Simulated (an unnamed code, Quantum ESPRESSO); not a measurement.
# RbCl: vibrational entropy S against temperature, fitted and tested on a withheld row

System: RbCl, 1 Rb and 1 Cl in the cell, space group Pm-3m. Cell as run: a = 3.783, b = 3.783, c = 3.783 Å, angles 90.0, 90.0, 90.0°, 2 atoms.

Method: DFT LDA, scalar-relativistic, plane waves, GBRV ultrasoft pseudopotentials (Quantum ESPRESSO 7.5). Settings shared by all rows: cutoff 40 Ry, 6×6×6 k-mesh, fixed occupations, 2×2×2 q-mesh, acoustic sum rule “simple”, DOS mesh 12×12×12. These are harmonic frequencies at zero temperature: anharmonic shifts and linewidths and thermal expansion are left out. The q mesh stands for a supercell only 7.6 Å across, so branches between the solved wavevectors are rough. The structure comes from a database and need not be the phase that is stable at ambient conditions.

Harmonic thermodynamic functions per atom, summed over the density of states scaled to three modes an atom; melting is ignored.

Results; the value marked ? is withheld:

```
temperature (K)  vibrational entropy S (J/mol-atom/K)
              0                                  0.00
             50                                  7.48
            100                                 19.44
            200                                 35.01
            300                                 44.78
            400                                     ?
            500                                 57.35
            600                                 61.86
            700                                 65.69
            800                                 69.01
            900                                 71.94
           1000                                 74.56
```

Fit the rows given and predict the vibrational entropy S at temperature = 400 K.

**Law.** At high temperature the harmonic entropy is S = 3R [ln(T/θ₀) + 1] + b/T², with kθ₀ the geometric mean of ħω, so S − 3R ln T is a straight line in 1/T² (3R = 24.943 J/(mol K), T in K). Only rows from 300 K up are used. In symbols, S − 3R ln T = c0 + c1 (10⁴/T²), with vibrational entropy S in J/mol-atom/K.

**Fit.** Least squares on 7 rows: the means are 0.0338953 for 10⁴/T² and -97.6825 for S − 3R ln T; the sums about the means are Sxx = 0.00758787 and Sxy = 0.0188011. So c1 = Sxy/Sxx = 2.4778 and c0 = -97.6825 − c1 × 0.0338953 = -97.7665.

```
temperature (K)    10⁴/T²  S − 3R ln T  computed     fit  computed − fit
            300   0.11111     -97.4917     44.78  44.781          -0.001
            500      0.04     -97.6635     57.35  57.346           0.004
            600  0.027778     -97.7012     61.86  61.864          -0.004
            700  0.020408     -97.7162     65.69  65.690           0.000
            800  0.015625     -97.7269     69.01  69.009           0.001
            900  0.012346     -97.7349     71.94  71.939           0.001
           1000      0.01     -97.7429     74.56  74.561          -0.001
```

The intercept is 3R (1 − ln θ₀), so θ₀ = exp(1 − c0/3R) = 137 K, or 95.2 cm⁻¹.

**Prediction.** At temperature = 400 K, 10⁴/T² = 0.0625, the fit gives S − 3R ln T = -97.6116, so the law predicts 51.836 J/mol-atom/K. The computed value is 51.84 J/mol-atom/K, within one unit of its last digit of the prediction. The row lies between fitted rows, so this is an interpolation.

Measured cost of this study's runs, whether or not they are used above (LDA, RbCl, 2 atoms, k-mesh 6×6×6, cutoff 40 Ry), on shared hosts:

| program | run | q-mesh | hardware | wall time |
| --- | --- | --- | --- | --- |
| Quantum ESPRESSO's pw.x | SCF | – | 2 MPI ranks of Intel Xeon Platinum 8488C (Sapphire Rapids) | 6.2 s |
| Quantum ESPRESSO's ph.x | phonons by linear response | 2×2×2 | 2 MPI ranks of Intel Xeon Platinum 8488C (Sapphire Rapids) | 5.4 min |
| Quantum ESPRESSO's matdyn.x | phonon density of states | 2×2×2 | 1 thread of Intel Xeon Platinum 8488C (Sapphire Rapids) | 2.1 s |

Each time is that of one step. Some steps read the files of earlier runs, which need not all be listed here.

[Host names and launcher messages were left out of these logs when they were recorded.]

[Logs are printed without paths, hosts, clocks, repeated set-up lines and the standing remarks that a program may print on its own settings, such as how far it seeks lower states.]

[Hosts, paths, dates, database ids (printed as entryN), source tags and the programs' standing remarks are cut or masked in the printed files.]
